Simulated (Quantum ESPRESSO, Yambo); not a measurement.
# Excitons of CdSe (Cadmoselite): kernels and approximations, part 3 of 4

How far does the k mesh set the exciton binding of CdSe (Cadmoselite)?

Quantum ESPRESSO 7.5 and Yambo 5.3.0; PBE and many-body steps on it, plane waves. Known limits of the many-body steps: not at the basis limit; mesh may overstate the screening; no spin-orbit coupling; coarse k mesh; bindings not settled in the k mesh.

So far. Step 8 (Triplet (no exchange term)): The lowest triplet lies at 1.196 eV; without spin-orbit coupling triplets are dark, so no spectrum is read. Step 9 (Empty states on the mesh, 3×3×4 mesh, 70 bands): On this mesh the gap is 0.704 eV.

The database entry behind the starting cell differs from later determinations by our own check (inner coordinate of an old entry), so it need not match the best structure at ambient conditions.

### 11. k mesh (3×3×4)

This step: Bethe-Salpeter equation on PBE with a scissors shift, plane waves, norm-conserving pseudopotentials.

bse6.in reads:

```
optics
bss
bse
em1s
dipoles
rim_cut
RandQpts= 1000000
RandGvec= 1 RL
Chimod= "HARTREE"
BSKmod= "SEX"
BSEmod= "resonant"
BSSmod= "d"
BSENGexx= 20 Ry
BSENGBlk= 4 Ry
% BSEQptR
 1 | 1 |
%
% BSEBands
 39 | 48 |
%
% BEnRange
 0 | 3 | eV
%
% BDmRange
 0.1 | 0.1 | eV
%
BEnSteps= 61
% BLongDir
 1 | 0 | 0 |
%
% BndsRnXs
 27 | 70 |
%
NGsBlkXs= 4 Ry
% LongDrXs
 1 | 1 | 1 |
%
% KfnQP_E
 0.581 | 1.0 | 1.0 |
%
WRbsWF
FFTGvecs= 47 Ry
```

Started as:

```sh
$ OMP_NUM_THREADS=1 mpirun -n 8 yambo -F bse6.in -J bse6 -C bse6 > bse6.log
```

Output:

```text
 Yambo, version 5.3.0

 [02] CORE Variables Setup
 =========================

  [... cell, symmetries and grids as in the set-up ...]

  [02.05] Energies & Occupations
  ==============================

  [X] === General ===
  [X] Electronic Temperature                        :  0.000000  0.000000 [eV K]
  [X] Bosonic    Temperature                        :  0.000000  0.000000 [eV K]
  [X] Finite Temperature mode                       : no
  [X] El. density                                   :  0.78285E+24 [cm-3]
  [X] Fermi Level                                   :  8.092667 [eV]

  [X] === Gaps and Widths ===
  [X] Conduction Band Min                           :  0.703774 [eV]
  [X] Valence Band Max                              :  0.000000 [eV]
  [X] Filled Bands                                  :   44
  [X] Empty Bands                                   :   45   70
  [X] Direct Gap                                    :  0.703774 [eV]
  [X] Direct Gap localized at k                     :  1
  [X] Indirect Gap                                  :  0.703774 [eV]
  [X] Indirect Gap between kpts                     :  1  1
  [X] Last valence band width                       :  1.779172 [eV]
  [X] 1st conduction band width                     :  3.696325 [eV]

 [03] Transferred momenta grid and indexing
 ==========================================

 [BZ sampling] Q-grid is User defined and/or read from the database

 IBZ Q-points                                      :  10
 BZ  Q-points                                      :   36

 K/Q-points units:
 rlu = crystal or reduced units; cc = cartesian coordinates; iku = interal k-units

 Q [ 1]         [rlu]:  0.000000  0.000000  0.000000
 Q [ 2]         [rlu]:  0.000000  0.000000  0.250000
[...]
X band range                                     :   27   70
  X e/h energy range                               : -1.000000 -1.000000 [eV]
  X Time ordering                                  : T
  X Hxc Kernel                                     : HARTREE
  X Drude frequency                                :  0.000000  0.000000
  X poles                                          :  100.0000 [o/o]
  RL vectors in the sum                            :   4079
  [r,Vnl] included                                 : yes
  Field direction                                  :  0.577350E-5  0.577350E-5  0.577350E-5
  BZ energy Double Grid                            : no
  BZ energy DbGd points                            : 0
  BZ Q point size factor                           : -1.000000
  X Optical Averaged directions                    : none

 [08] Bethe Salpeter Equation driver
 ===================================

  [08.01] Bethe Salpeter Equation @q1
  ===================================

   [08.01.01] Transition pre-analysis @q1
   ======================================

   [08.01.02] Transition Groups build-up @q1
   =========================================

   [BSK] Transition groups (total):   40
   [BSK] Size (resonant):   864
   [BSK]         (total):   864
   [BSK] N. of matrices :  1

   [08.01.03] Loading Dipoles @q1
   ==============================

   [08.01.04] Independent Particles properties @q1
   ===============================================

   ==========================================================

   [BSE] Exchange components :  1141
   [BSE] Correlation components :   111   513

    [08.01.05.01] Screened interaction header I/O
    =============================================

    [08.01.05.02] Main kernel loop
    ==============================

    [08.01.05.03] Wave-Function Phases
    ==================================

    [BSE] WF phases found       :  35.50000 [o/o]

   [08.01.06] BSE solver(s) @q1
   ============================

   [SLK-Digonalization]  Pools        :  2
   [SLK-Digonalization]  BLACS grid   :  2  2

   [08.01.07] Diago Solver @q1
   ===========================

 [11] Game Over & Game summary
```

This step gave:

- transitions in the window: 864
- direct gap of the transition levels: 1.285 eV
- lowest state: 1.200 eV
- first strong exciton (over a fiftieth of the strongest listed): 1.200 eV
- binding of the lowest state below the direct gap: 0.08453 eV
- Coulomb term of one mesh cell: 0.1006 eV

The binding is 0.84 times the screened Coulomb term of one mesh cell (0.10 eV), so it is not shown settled.

The lowest state lies at 1.200 eV, 0.085 eV under the direct gap.

The program warns that the window of bands cuts a degenerate level, which breaks the symmetry of states and spectrum.

### 12. Triplet (no exchange term)

bse7.in, as its differences from bse6.in of step 11:

```diff
@@ -12,3 +12,3 @@
 BSSmod= "d"
-BSENGexx= 20 Ry
+BSENGexx= 1 RL
 BSENGBlk= 4 Ry
```

Started as:

```sh
$ OMP_NUM_THREADS=1 mpirun -n 8 yambo -F bse7.in -J bse7,bse6_W -C bse7 > bse7.log
```

Output:

```text
 Yambo, version 5.3.0

 [02] CORE Variables Setup
 =========================

  [... cell, symmetries and grids as in the set-up ...]

  [02.05] Energies & Occupations
  ==============================

  [X] === General ===
  [X] Electronic Temperature                        :  0.000000  0.000000 [eV K]
  [X] Bosonic    Temperature                        :  0.000000  0.000000 [eV K]
  [X] Finite Temperature mode                       : no
  [X] El. density                                   :  0.78285E+24 [cm-3]
[...]
=========================================

  [WARNING] [r,Vnl^pseudo] included in position and velocity dipoles.

  [WARNING] In case H contains other non local terms, these are neglected

 [07] Static Dielectric Matrix
 =============================

    [08.01.05.02] Main kernel loop
    ==============================

    [08.01.05.03] Wave-Function Phases
    ==================================

    [BSE] WF phases found       :  35.50000 [o/o]

   [08.01.06] BSE solver(s) @q1
   ============================

   [SLK-Digonalization]  Pools        :  2
   [SLK-Digonalization]  BLACS grid   :  2  2

   [08.01.07] Diago Solver @q1
   ===========================

 [11] Game Over & Game summary
```

The lowest triplet lies at 1.184 eV; without spin-orbit coupling triplets are dark, so no spectrum is read.

The program warns that the window of bands cuts a degenerate level, which breaks the symmetry of states and spectrum.

### 13. Empty states on the mesh, 6×6×4 mesh, 70 bands

This step: Quantum ESPRESSO 7.5; DFT, PBE, plane waves, norm-conserving pseudopotentials.

pw.in reads:

```
&control
  calculation = 'nscf'
  prefix = 'x'
  outdir = 'o'
  pseudo_dir = 'pseudo'
/
&system
  ibrav = 0
  nat = 4
  ntyp = 2
  ecutwfc = 104.0
  nbnd = 70
  force_symmorphic = .true.
/
&electrons
  conv_thr = 1e-9
  electron_maxstep = 80
  diago_full_acc = .true.
  diago_thr_init = 5e-6
/
ATOMIC_SPECIES
  Cd 112.41 Cd.upf
  Se 78.971 Se.upf
CELL_PARAMETERS angstrom
  4.3000000000 -0.0000000000 0.0000000000
  -2.1500000000 3.7239092363 0.0000000000
  0.0000000000 0.0000000000 7.0200000000
ATOMIC_POSITIONS crystal
  Cd 0.3333333333 0.6666666667 0.0000000000
  Cd 0.6666666667 0.3333333333 0.5000000000
  Se 0.3333333333 0.6666666667 0.3850000000
  Se 0.6666666667 0.3333333333 0.8850000000
K_POINTS automatic
  6 6 4 0 0 0
```

Started as:

```sh
$ OMP_NUM_THREADS=1 mpirun -n 8 pw.x -nk 4 -in pw.in > pw.out
```

Output:

```text
[banner, memory and clock lines left out]
Program PWSCF v.7.5 starts

     Atomic positions and unit cell read from directory:
     o/x.save/

     Message from routine setup:
     using ibrav=0 with symmetry is DISCOURAGED, use correct ibrav instead

     bravais-lattice index     =            0
     lattice parameter (alat)  =       8.1258  a.u.
     unit-cell volume          =     758.5798 (a.u.)^3
     number of atoms/cell      =            4
     number of atomic types    =            2
     number of electrons       =        88.00
[...]
24.8751  25.2878  26.2730  26.2730  26.8760  29.0052

          k = 0.0000 0.0000-0.3063 ( 13604 PWs)   bands (ev):

  -198.9189-198.9189-138.3998-138.3998-138.3998-138.3998-138.3898-138.3898
[...]
14.3598  14.3598  14.3598  14.3598  18.1744  18.1744  19.2429  19.2429
    19.2429  19.2429  21.5253  21.5253  21.5253  21.5253  22.3790  22.3790
    23.3792  23.3793  28.5747  28.5747  29.0279  29.0280

          k = 0.0000 0.1925 0.0000 ( 13569 PWs)   bands (ev):

     [... further k-points ...]

     highest occupied, lowest unoccupied level (ev):     8.0927    8.7964

     XML data file, pseudopotentials, collected wavefunctions
```

Run time: 24 s. Hardware: 8 MPI ranks; peak memory 0.8 GiB.

This step gave:

| Item | Value |
| --- | --- |
| gap | 0.7038 eV |
| k of the valence top | 0, 0, 0 |
| k of the conduction bottom | 0, 0, 0 |
| least direct gap | 0.7038 eV |
| k points computed | 24 |
| lowest point of the top converged band, above the valence top | 18.22 eV |

On this mesh the gap is 0.704 eV.

### 14. Conversion and set-up

This step: Yambo 5.3.0; conversion and set-up on PBE, plane waves, norm-conserving pseudopotentials.

Started as:

```sh
$ (cd o/x.save; p2y > p2y.log; mv SAVE ../..); yambo > setup.log
```

Output:

```text
 Yambo, version 5.3.0

 [02] CORE Variables Setup
 =========================

  [02.01] Unit cells
  ==================

  Cell kind             :  HCP
  Atoms in the cell     :  Cd  Se
  number of Cd atoms    :  2
  number of Se atoms    :  2

  List of atomic masses
  Mass of Cd    :  112.4100
  Mass of Se    :  78.97100

  List of atomic coordinates    : [cc]
  Cd1       : -0.40629E-09   4.6914       0.0000      order 1
  Cd2       :  4.062911  2.345723  6.632939  order 2
  Se1       : -0.40629E-09   4.6914       5.1074      order 3
[...]
Q [ 1]         [rlu]:  0.000000  0.000000  0.000000
 Q [ 2]         [rlu]:  0.000000  0.000000  0.250000
 Q [ 3]         [rlu]:  0.000000  0.000000 -0.500000
[...]
Q [ 8]         [rlu]: -0.12136E-16  0.33333      0.25000
 Q [ 9]         [rlu]: -0.12136E-16  0.33333     -0.50000
 Q [10]         [rlu]:  0.18203E-16 -0.50000       0.0000
     [... 12 further rows ...]
 Q [23]         [rlu]:  0.12136E-16 -0.33333      0.25000
 Q [24]         [rlu]: -0.166667 -0.333333  0.250000

  [03.01] X indexes
  =================

   [03.01.01] Sigma indexes
   ========================

 [06] Game Over & Game summary
```

### 15. k mesh (6×6×4)

This step: Bethe-Salpeter equation on PBE with a scissors shift, plane waves, norm-conserving pseudopotentials.

bse9.in, as its differences from bse7.in of step 12:

```diff
@@ -12,3 +12,3 @@
 BSSmod= "d"
-BSENGexx= 1 RL
+BSENGexx= 20 Ry
 BSENGBlk= 4 Ry
```

Started as:

```sh
$ OMP_NUM_THREADS=1 mpirun -n 8 yambo -F bse9.in -J bse9 -C bse9 > bse9.log
```

Output:

```text
 Yambo, version 5.3.0

 [02] CORE Variables Setup
 =========================

  [... cell, symmetries and grids as in the set-up ...]

  [02.05] Energies & Occupations
  ==============================

  [X] === General ===
  [X] Electronic Temperature                        :  0.000000  0.000000 [eV K]
  [X] Bosonic    Temperature                        :  0.000000  0.000000 [eV K]
  [X] Finite Temperature mode                       : no
  [X] El. density                                   :  0.78285E+24 [cm-3]
[...]
==========================================================

   [BSE] Exchange components :  1141
   [BSE] Correlation components :   111   513

    [08.01.05.01] Screened interaction header I/O
    =============================================

    [08.01.05.02] Main kernel loop
    ==============================

    [08.01.05.03] Wave-Function Phases
    ==================================

    [BSE] WF phases found       :  52.91667 [o/o]

   [08.01.06] BSE solver(s) @q1
   ============================

   [SLK-Digonalization]  Pools        :  2
   [SLK-Digonalization]  BLACS grid   :  2  2

   [08.01.07] Diago Solver @q1
   ===========================

 [11] Game Over & Game summary
```

Numbers from this step:

- transitions in the window: 3456
- direct gap of the transition levels: 1.285 eV
- lowest state: 1.160 eV
- first strong exciton (over a fiftieth of the strongest listed): 1.160 eV
- binding of the lowest state below the direct gap: 0.1249 eV
- Coulomb term of one mesh cell: 0.1497 eV

The binding is 0.83 times the screened Coulomb term of one mesh cell (0.15 eV), so it is not shown settled.

The lowest state lies at 1.160 eV, 0.125 eV under the direct gap.

The program warns that the window of bands cuts a degenerate level, which breaks the symmetry of states and spectrum.

### 16. Triplet (no exchange term)

bse10.in, as its differences from bse9.in of step 15:

```diff
@@ -12,3 +12,3 @@
 BSSmod= "d"
-BSENGexx= 20 Ry
+BSENGexx= 1 RL
 BSENGBlk= 4 Ry
```

Started as:

```sh
$ OMP_NUM_THREADS=1 mpirun -n 8 yambo -F bse10.in -J bse10,bse9_W -C bse10 > bse10.log
```

Output:

```text
 Yambo, version 5.3.0

 [02] CORE Variables Setup
 =========================

  [... cell, symmetries and grids as in the set-up ...]

  [02.05] Energies & Occupations
  ==============================

  [X] === General ===
  [X] Electronic Temperature                        :  0.000000  0.000000 [eV K]
  [X] Bosonic    Temperature                        :  0.000000  0.000000 [eV K]
  [X] Finite Temperature mode                       : no
  [X] El. density                                   :  0.78285E+24 [cm-3]
[...]
=========================================

  [WARNING] [r,Vnl^pseudo] included in position and velocity dipoles.

  [WARNING] In case H contains other non local terms, these are neglected

 [07] Static Dielectric Matrix
 =============================

    [08.01.05.02] Main kernel loop
    ==============================

    [08.01.05.03] Wave-Function Phases
    ==================================

    [BSE] WF phases found       :  52.91667 [o/o]

   [08.01.06] BSE solver(s) @q1
   ============================

   [SLK-Digonalization]  Pools        :  2
   [SLK-Digonalization]  BLACS grid   :  2  2

   [08.01.07] Diago Solver @q1
   ===========================

 [11] Game Over & Game summary
```

The lowest triplet lies at 1.156 eV; without spin-orbit coupling triplets are dark, so no spectrum is read.

The program warns that the window of bands cuts a degenerate level, which breaks the symmetry of states and spectrum.

[end of part 3 of 4]

[Paths, hosts, dates, memory and timing lines, banners, echoed tables and standing remarks are left out of the program output.]

[Logs are printed without paths, hosts, clocks, repeated set-up lines and the standing remarks that a program may print on its own settings, such as how far it seeks lower states.]

[Runs of the session that timed out or met a known fault of the program may be left out.]

[Hosts, paths, dates, database ids (printed as entryN), source tags and the programs' standing remarks are cut or masked in the printed files.]
